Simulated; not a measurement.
# SnPHO3 (Cc): bands and screening cutoff converge together, part 2 of 2

Can the band sum of G0W0 be converged at a fixed screening cutoff? A test on SnPHO3 (Cc).

G0W0 on PBE, plane waves, PAW; PAW set soft_1. Known limits of the many-body steps: not at the basis limit; no spin-orbit coupling; coarse k mesh.

So far. Step 6 (140 empty bands, screening to 150 eV): The G0W0 gap on the mesh is 5.130 eV.

## (7) 731 empty bands, screening to 150 eV

input.yaml

```yaml
crystal:
  lattice:
    - [3.53785, -6.1734, 0.0]
    - [3.53785, 6.1734, 0.0]
    - [-2.4064519505, 0.0, 4.0161146174]
  atoms:
    - { symbol: Sn, position: [0.0346348397, 0.7576168482, 0.9413116492] }
    - { symbol: Sn, position: [0.7576168482, 0.0346348397, 0.4413116492] }
    - { symbol: H, position: [0.4125363365, 0.3019608886, 0.896928282] }
    - { symbol: H, position: [0.3019608886, 0.4125363365, 0.396928282] }
    - { symbol: P, position: [0.6386177545, 0.3656956079, 0.108934328] }
    - { symbol: P, position: [0.3656956079, 0.6386177545, 0.608934328] }
    - { symbol: O, position: [0.762687513, 0.6070401173, 0.4190579079] }
    - { symbol: O, position: [0.6070401173, 0.762687513, 0.9190579079] }
    - { symbol: O, position: [0.5656347291, 0.1431609431, 0.173991049] }
    - { symbol: O, position: [0.1431609431, 0.5656347291, 0.673991049] }
    - { symbol: O, position: [0.7922713772, 0.3988630448, 0.916646784] }
    - { symbol: O, position: [0.3988630448, 0.7922713772, 0.416646784] }
kpoints:
  mp_grid: { grid: [2, 2, 4] }
hamiltonian:
  xc: pbe
  pseudopotentials: { kind: paw, paw: { folder: soft_1 } }
scf:
  occupations: { method: fixed }
gw:
  n_empty_bands: 731
  ecut_chi: 150
  qp_bands: [v4, c4]
  qp_kpoints: band_edges
  screening: { model: contour_deformation }
```

Started as:

```
$ dft run input.yaml --threads 2 --pin off --max-ram 92160MiB --backend cuda --events-out ev --progress --plain --runs-dir out --devices 1 --max-vram 13GiB
```

Numbers of over 12 decimals in the logs are rounded to 6 here.

What it wrote:

```text
GPUs: using 1 of 1 available (devices: 1).
[...]
GPU FFT provider: cuFFT
GPU libraries: cuBLAS 13.8.2, cuFFT 12.4.0, cuSOLVER 12.3.4
Crystal: 12 atoms, lattice volume = 175.428 Å³
Basis set: ecut = 420 eV, 3423 PW (Γ)
Bands: 50, of which v1, the nominal top of the filled ones, is band 38 counted from 1 (37 counted from 0)
Symmetry: 2 space group operations
[...]
k-points: 9 of 16 (time reversal used)
[...]
0    42      9.8452    -8.6485    -3.8751   -13.3347  0.8048    10.6650    10.6562  root
[...]
8    39      8.2024    -7.5587    -3.4123   -11.5546  0.8197     8.7895     8.7860  root
     8    40      8.2024    -7.5587    -3.4123   -11.5546  0.8197     8.7895     8.7860  root
     8    41      9.5552    -8.3409    -3.8361   -12.9724  0.8104    10.3586    10.3506  root
     8    42      9.5552    -8.3409    -3.8361   -12.9724  0.8104    10.3586    10.3506  root
[key lines of the parts left out:]
SCF converged after 11 iterations
Free energy (F): -16999.564067 eV
Fermi energy:    4.551416 eV
```

Run time: 26 s. Hardware: 1 × NVIDIA H100 80GB HBM3 (shared by 6 runs) with 2 threads of AMD EPYC 7R13 (Zen 3), shared host; peak memory 2.2 GiB; 31 s of CPU time.

The G0W0 gap on the mesh is 5.282 eV.

## (8) 1299 empty bands, screening to 220 eV

input.yaml: that of step 7 with these lines changed.

```diff
@@ -26,4 +26,4 @@
 gw:
-  n_empty_bands: 731
-  ecut_chi: 150
+  n_empty_bands: 1299
+  ecut_chi: 220
   qp_bands: [v4, c4]
```

What it wrote:

```text
GPUs: using 1 of 1 available (devices: 1).
[...]
GPU FFT provider: cuFFT
GPU libraries: cuBLAS 13.8.2, cuFFT 12.4.0, cuSOLVER 12.3.4
Crystal: 12 atoms, lattice volume = 175.428 Å³
Basis set: ecut = 420 eV, 3423 PW (Γ)
Bands: 50, of which v1, the nominal top of the filled ones, is band 38 counted from 1 (37 counted from 0)
Symmetry: 2 space group operations
[...]
k-points: 9 of 16 (time reversal used)
[...]
0    42      9.8452    -8.6485    -3.9494   -13.3347  0.8042    10.5890    10.5819  root
[...]
8    39      8.2024    -7.5587    -3.4744   -11.5546  0.8192     8.7266     8.7238  root
     8    40      8.2024    -7.5587    -3.4744   -11.5546  0.8192     8.7266     8.7238  root
     8    41      9.5552    -8.3409    -3.9073   -12.9724  0.8098    10.2860    10.2794  root
     8    42      9.5552    -8.3409    -3.9073   -12.9724  0.8098    10.2860    10.2794  root
[key lines of the parts left out:]
SCF converged after 11 iterations
Free energy (F): -16999.564067 eV
Fermi energy:    4.551416 eV
```

The job ended after 96 s (1 × NVIDIA H100 80GB HBM3 (shared by 6 runs) with 2 threads; peak memory 3.7 GiB; 2.2 min of CPU time).

The G0W0 gap on the mesh is 5.357 eV.

## (9) 398 empty bands, screening to 300 eV

input.yaml: that of step 8 with these lines changed.

```diff
@@ -26,4 +26,4 @@
 gw:
-  n_empty_bands: 1299
-  ecut_chi: 220
+  n_empty_bands: 398
+  ecut_chi: 300
   qp_bands: [v4, c4]
```

What it wrote:

```text
GPUs: using 1 of 1 available (devices: 1).
[...]
GPU FFT provider: cuFFT
GPU libraries: cuBLAS 13.8.2, cuFFT 12.4.0, cuSOLVER 12.3.4
Crystal: 12 atoms, lattice volume = 175.428 Å³
Basis set: ecut = 420 eV, 3423 PW (Γ)
Bands: 50, of which v1, the nominal top of the filled ones, is band 38 counted from 1 (37 counted from 0)
Symmetry: 2 space group operations
[...]
k-points: 9 of 16 (time reversal used)
[...]
0    42      9.8452    -8.6485    -3.7467   -13.3347  0.8044    10.7965    10.7846  root
[...]
8    39      8.2024    -7.5587    -3.3094   -11.5546  0.8194     8.8938     8.8889  root
     8    40      8.2024    -7.5587    -3.3094   -11.5546  0.8194     8.8938     8.8889  root
     8    41      9.5552    -8.3409    -3.7117   -12.9724  0.8101    10.4858    10.4750  root
     8    42      9.5552    -8.3409    -3.7117   -12.9724  0.8101    10.4858    10.4750  root
[key lines of the parts left out:]
SCF converged after 11 iterations
Free energy (F): -16999.564067 eV
Fermi energy:    4.551416 eV
```

Run time: 42 s. Hardware: 1 × NVIDIA H100 80GB HBM3 (shared by 6 runs) with 2 threads; peak memory 6 GiB.

The G0W0 gap on the mesh is 5.240 eV.

## (10) The grid

Start PBE, 2×2×4 mesh. Times are wall times on 1 × NVIDIA H100 80GB HBM3 (shared by 6 runs) with 2 threads of AMD EPYC 7R13 (Zen 3), shared host, good to a factor of about two.

```tsv
cutoff (eV)	plane waves at q = 0	bands summed	gap (eV)	Σc valence (eV)	Σc conduction (eV)	time
50	137	178	5.062	2.38	-3.11	9.8 s
50	137	769	5.073	2.14	-3.35	52 s
100	389	436	5.188	2.04	-3.33	16 s
100	389	2107	5.222	1.89	-3.44	4.5 min
150	727	178	5.130	2.37	-3.06	19 s
150	727	769	5.282	1.85	-3.43	26 s
220	1289	1337	5.357	1.71	-3.49	96 s
300	2085	436	5.240	2.00	-3.32	42 s
```

## (11) Summary of results

| Property | Result |
| --- | --- |
| 178 bands, 50 eV | 5.062 eV |
| 769 bands, 50 eV | 5.073 eV |
| 436 bands, 100 eV | 5.188 eV |
| 2107 bands, 100 eV | 5.222 eV |
| 178 bands, 150 eV | 5.130 eV |
| 769 bands, 150 eV | 5.282 eV |
| 1337 bands, 220 eV | 5.357 eV |
| 436 bands, 300 eV | 5.240 eV |
| estimated limit along the diagonal | 5.46 eV |
| mesh and start | 2×2×4, PBE |

In words: At 50 eV, going from 178 to 769 bands moves the gap by +0.01 eV. At 100 eV, going from 436 to 2107 bands moves the gap by +0.03 eV. At 150 eV, going from 178 to 769 bands moves the gap by +0.15 eV. At 178 bands, raising the cutoff from 50 to 150 eV moves it by +0.07 eV. At 769 bands, raising the cutoff from 50 to 150 eV moves it by +0.21 eV. At 436 bands, raising the cutoff from 100 to 300 eV moves it by +0.05 eV. Along the diagonal, where both rise together, the two highest rungs point to 5.46 eV. Gaps are over the mesh's points; an edge off the mesh would be missed. A low cutoff hides what high bands add, so a band series at one cutoff can look settled before the gap is. The 2×2×4 mesh is coarse for this cell (its supercell is 14 Å along the shortest edge). The RPA ε∞ on it, from the PBE start, is 3.26, 3.38 and 3.42; such meshes misread the long-range screening, most where the gap is narrow. The many-body steps are scalar-relativistic: spin-orbit coupling is not in them.

[Paths, hosts, dates, memory and timing lines, banners, echoed tables and standing remarks are left out of the program output.]

[Logs are printed without paths, hosts, clocks, repeated set-up lines and the standing remarks that a program may print on its own settings, such as how far it seeks lower states.]

[Runs of the session that timed out or met a known fault of the program may be left out.]

[Cells called generated may have been cut or substituted from an entry of the Crystallography Open Database or the Materials Project.]

[Hosts, paths, dates, database ids (printed as entryN), source tags and the programs' standing remarks are cut or masked in the printed files.]
